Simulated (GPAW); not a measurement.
# Dielectric function and optical constants of SiC (Moissanite 3C)

Aim: the dielectric function of SiC (Moissanite 3C), and the optical constants that follow from it.

Program: GPAW 26.7.0. Level of theory: DFT, PBE, plane-wave PAW (GPAW data sets), scalar-relativistic, RPA, optical limit. Results are calculated unless marked as measured.

### Step 1. Starting point

Symmetry: F-43m, No. 216, cubic system. Conventional cell: a = 4.358 Å, b = 4.358 Å, c = 4.358 Å, α = 90.00°, β = 90.00°, γ = 90.00°. Si has 4 C at 1.89 Å nearest. Nearest to C lie 4 Si at 1.89 Å. Farther neighbours are not listed.

Structure file:

```xyz
2
Lattice="0.0000 2.1790 2.1790 2.1790 0.0000 2.1790 2.1790 2.1790 0.0000" Properties=species:S:1:pos:R:3 pbc="T T T"
Si    0.0000    0.0000    0.0000
C     3.2685    3.2685    3.2685
```

### Step 2. Dielectric function, RPA

Transitions between filled and empty bands, summed over the zone, give the optical response, so mesh, band count and broadening shape it.

The induced potential is part of this response.

Input file df.py:

```python
from gpaw.response.df import DielectricFunction

df = DielectricFunction('full.gpw', frequencies={'type': 'nonlinear', 'domega0': 0.03, 'omega2': 8},
                        ecut=50,
                        eta=0.15,
                        nbands=17,
                        txt='df.txt')
for direction in ['x']:
    df.get_dielectric_function(xc='RPA', direction=direction, filename=f'df_{direction}.csv')
```

Run with:

```
> OMP_NUM_THREADS=1 python df.py
```

Numbers of over 12 decimals in the logs are rounded to 6 here.

The program printed:

```text
Using integrator: PointIntegrator
NonLinearFrequencyDescriptor(from 0.000 to 49.462 eV, 464 points)
Nonperiodic BCs:  [False False False]
Using integrator: PointIntegrator
NonLinearFrequencyDescriptor(from 0.000 to 49.462 eV, 464 points)
Nonperiodic BCs:  [False False False]

Calculating chi0 body with:
    Ground state adapter containing:
    Number of spins: 1
    Number of kpoints: 2744
    Number of irreducible kpoints: 104
    Number of completely occupied states: 4
    Number of partially occupied states: 4

    Linear response parametrization:
    q_c: [0.0, 0.0, 0.0]
    Number of frequency points: 464
    Planewave cutoff: 50.0
    Number of bands: 17
    Number of planewaves: 15
    Broadening (eta): 0.15

Integrating chi0 body.

Symmetries of q_c:
    Direct symmetries (Uq -> q): 24
    Indirect symmetries (TUq -> q): 24
In total 48 allowed symmetries.

104 groups of equivalent kpoints. 96.209913% reduction.

Integral kind: spectral function

Calculating chi0 optical extensions with:
    Ground state adapter containing:
    Number of spins: 1
    Number of kpoints: 2744
    Number of irreducible kpoints: 104
    Number of completely occupied states: 4
    Number of partially occupied states: 4

    Linear response parametrization:
    Number of frequency points: 464
    Planewave cutoff: 50.0
    Number of bands: 17
    Number of planewaves: 15
    Broadening (eta): 0.15
Integrating chi0 head and wings.

Symmetries of q_c:
    Direct symmetries (Uq -> q): 24
    Indirect symmetries (TUq -> q): 24
In total 48 allowed symmetries.

104 groups of equivalent kpoints. 96.209913% reduction.

Integral kind: spectral function wings
```

Wall time 4.3 s (1 thread of Intel Xeon Platinum 8375C at 2.90GHz (Ice Lake), shared host); peak memory 0.2 GiB.

This step gave:

- electronic dielectric constant ε∞, mean over x, y and z (by symmetry where fewer were run): 6.719
- main peak of Im epsilon, first axis: 6.805 eV

Some rows of df_x.csv (energy; Re and Im without local fields; Re and Im with them):

```text
0.000000, 7.107151, -0.000000, 6.719300, -0.000000
0.429336, 7.128604, 0.015085, 6.738975, 0.013834
0.878195, 7.198133, 0.031708, 6.802734, 0.029073
1.347938, 7.326866, 0.051160, 6.920744, 0.046888
1.840057, 7.532732, 0.075541, 7.109366, 0.069190
2.356191, 7.845842, 0.108703, 7.396023, 0.099470
2.898142, 8.320735, 0.158810, 7.830298, 0.145124
3.467895, 9.070157, 0.247625, 8.514476, 0.225827
4.067647, 10.398663, 0.471345, 9.724228, 0.428525
4.699832, 12.698174, 2.173447, 11.810284, 1.970568
5.367152, 14.568553, 5.270922, 13.506944, 4.687228
6.072622, 15.376410, 10.587825, 14.457683, 9.425788
6.819608, 5.649954, 23.385992, 5.631802, 21.868289
7.611886, 1.564444, 9.872082, 0.913015, 8.887142
8.453705, -4.440644, 14.523241, -2.714193, 12.974930
9.349861, -5.083757, 7.819585, -3.597883, 7.760909
10.305790, -4.887436, 5.558028, -4.077960, 5.783792
11.327680, -3.548651, 2.758583, -3.158543, 2.943007
12.422601, -2.659388, 2.942599, -2.079412, 3.161050
13.598673, -2.116837, 1.630054, -1.880903, 1.832408
```

The Im ε, E ∥ x has structure finer than the step of the table below, so its rows give means over 0.5 eV, whole bins alone (the curve runs from 0 to 14.0 eV). Peaks (eV: height): 6.82: 21.9, 8.33: 13.8.

Values under the direct gap are tails of Lorentzian lines. Table of Im ε, E ∥ x by photon energy; means over each step:

photon energy (eV), Im ε, E ∥ x and a bar:
```
      0.5        0.0 
      1.0        0.0 
      1.5        0.1 
      2.0        0.1 
      2.5        0.1 
      3.0        0.2 
      3.5        0.2 
      4.0        0.4 #
      4.5        1.2 ##
      5.0        3.0 #####
      5.5        5.9 #########
      6.0        9.0 ###############
      6.5       15.8 ##########################
      7.0       18.6 ##############################
      7.5        9.3 ###############
      8.0       10.9 ##################
      8.5       11.9 ###################
      9.0        8.1 #############
      9.5        7.0 ###########
     10.0        6.4 ##########
     10.5        5.3 ########
     11.0        3.8 ######
     11.5        2.7 ####
     12.0        2.6 ####
     12.5        3.0 #####
     13.0        2.1 ###
     13.5        1.9 ###
```

The Re ε, E ∥ x by photon energy:

photon energy (eV), Re ε, E ∥ x and a bar from the least value:
```
      0.0        6.7 ##################
      0.5        6.7 ##################
      1.0        6.8 ##################
      1.5        7.0 ##################
      2.0        7.2 ###################
      2.5        7.5 ###################
      3.0        7.9 ####################
      3.5        8.6 #####################
      4.0        9.5 ######################
      4.5       11.3 #########################
      5.0       12.5 ###########################
      5.5       14.1 ##############################
      6.0       14.1 ##############################
      6.5       13.1 ############################
      7.0        0.2 #######
      7.5        0.2 #######
      8.0        2.7 ###########
      8.5       -3.3 #
      9.0       -2.0 ###
      9.5       -3.5 #
     10.0       -2.2 ###
     10.5       -3.4 #
     11.0       -4.1 
     11.5       -2.8 ##
     12.0       -1.7 ####
     12.5       -2.2 ###
     13.0       -2.3 ###
     13.5       -1.9 ####
```

The Im ε, E ∥ x has structure finer than the step of the table below, so its rows give means over 0.5 eV, whole bins alone (the curve runs from 0 to 14.0 eV). Peaks (eV: height): without local fields 6.82: 23.4, 8.27: 16.1; with local fields 6.82: 21.9, 8.33: 13.8.

Values under the direct gap are tails of Lorentzian lines. The Im ε, E ∥ x by photon energy; means over each step:

| photon energy (eV) | without local fields | with local fields |
| --- | --- | --- |
| 0.5 | 0.0177 | 0.0162 |
| 1.0 | 0.0366 | 0.0336 |
| 1.5 | 0.0584 | 0.0535 |
| 2.0 | 0.0851 | 0.0780 |
| 2.5 | 0.121 | 0.110 |
| 3.0 | 0.172 | 0.157 |
| 3.5 | 0.258 | 0.235 |
| 4.0 | 0.447 | 0.406 |
| 4.5 | 1.37 | 1.24 |
| 5.0 | 3.33 | 2.99 |
| 5.5 | 6.59 | 5.88 |
| 6.0 | 10.1 | 9.02 |
| 6.5 | 17.1 | 15.8 |
| 7.0 | 19.7 | 18.6 |
| 7.5 | 10.2 | 9.33 |
| 8.0 | 12.9 | 10.9 |
| 8.5 | 13.2 | 11.9 |
| 9.0 | 9.09 | 8.11 |
| 9.5 | 7.05 | 6.95 |
| 10.0 | 6.47 | 6.36 |
| 10.5 | 5.10 | 5.26 |
| 11.0 | 3.49 | 3.80 |
| 11.5 | 2.55 | 2.69 |
| 12.0 | 2.60 | 2.56 |
| 12.5 | 2.78 | 3.01 |
| 13.0 | 1.93 | 2.13 |
| 13.5 | 1.69 | 1.87 |

The loss function −Im 1/ε at q → 0, E ∥ x has structure finer than the step of the table below, so its rows give means over 0.5 eV, whole bins alone (the curve runs from 0 to 14.0 eV). Peaks (eV: height): 7.50: 0.112, 12.02: 0.286.

Values under the direct gap are tails of Lorentzian lines. Table of loss function −Im 1/ε at q → 0, E ∥ x by energy loss; means over each step:

energy loss (eV), loss function −Im 1/ε at q → 0, E ∥ x and a bar:
```
      0.5      0.000 
      1.0      0.001 
      1.5      0.001 
      2.0      0.002 
      2.5      0.002 
      3.0      0.002 
      3.5      0.003 
      4.0      0.004 
      4.5      0.009 #
      5.0      0.018 ##
      5.5      0.026 ###
      6.0      0.032 ####
      6.5      0.038 ####
      7.0      0.053 ######
      7.5      0.105 ############
      8.0      0.089 ##########
      8.5      0.078 #########
      9.0      0.111 #############
      9.5      0.116 #############
     10.0      0.133 ###############
     10.5      0.129 ###############
     11.0      0.129 ###############
     11.5      0.176 ####################
     12.0      0.257 ##############################
     12.5      0.216 #########################
     13.0      0.219 #########################
     13.5      0.260 ##############################
```

Refractive index n and extinction k against photon energy:

```
photon energy (eV)      n        k
               0.0   2.59        0
               0.5   2.60  0.00311
               1.0   2.61  0.00640
               1.5   2.64   0.0101
               2.0   2.68   0.0145
               2.5   2.74   0.0201
               3.0   2.82   0.0277
               3.5   2.93   0.0397
               4.0   3.09   0.0633
               4.5   3.36    0.174
               5.0   3.56    0.405
               5.5   3.83    0.764
               6.0   3.91     1.09
               6.5   4.07     1.87
               7.0   3.13     3.09
               7.5   2.13     2.10
               8.0   2.62     2.03
               8.5   2.18     2.84
               9.0   1.76     2.26
               9.5   1.44     2.37
              10.0   1.53     2.14
              10.5   1.15     2.18
              11.0  0.820     2.18
              11.5  0.721     1.83
              12.0  0.795     1.52
              12.5  0.892     1.74
              13.0  0.608     1.64
              13.5  0.616     1.52
```

From ε follow the optical constants at some laser and lamp lines:

| wavelength (nm) | n | k | R (%) | 1/α |
| --- | --- | --- | --- | --- |
| 1064 | 2.62 | 0.008 | 20.0 | 11 µm |
| 800 | 2.64 | 0.010 | 20.4 | 6.1 µm |
| 633 | 2.68 | 0.014 | 20.8 | 3.6 µm |
| 532 | 2.72 | 0.018 | 21.3 | 2.4 µm |
| 450 | 2.77 | 0.024 | 22.1 | 1.5 µm |
| 405 | 2.83 | 0.029 | 22.8 | 1.1 µm |
| 248 | 3.56 | 0.404 | 32.0 | 49 nm |

Below the direct gap, k and the depth come from the tails of the Lorentzian lines, not from transitions.

Rows near the edge hang on the gap, which this functional as a rule makes too small, and phonon-assisted absorption is left out.

### Step 3. Results

```yaml
electronic_dielectric_constant_eps_infinity_mean_over_x_y_and_z_by_symmetry_where_fewer_were_run_rpa: 6.72
main_peak_of_im_epsilon_first_axis: 6.80 eV
```

**Reading.** At this level (PBE, RPA) SiC has ε∞ = 6.72 and n = 2.61 at 1550 nm, and Im ε peaks at 6.8 eV. Local fields change the static value along x from 7.11 to 6.72 (-5 %). Distinct maxima of Im ε, read by a parabola through the highest points, lie at 6.80 eV (22), 8.32 eV (14), 9.16 eV (8.6) and 10.11 eV (6.9). Excitons and phonon-assisted transitions are missing; PBE gaps are as a rule too small, which pulls the onset down and ε∞ up. The sum runs over mesh points, so small or evenly spaced maxima can still be ripples of the mesh.

[Machine, clock and banner lines and Python warnings are left out of the logs.]

[Logs are printed without paths, hosts, clocks, repeated set-up lines and the standing remarks that a program may print on its own settings, such as how far it seeks lower states.]

[Hosts, paths, dates, database ids (printed as entryN), source tags and the programs' standing remarks are cut or masked in the printed files.]
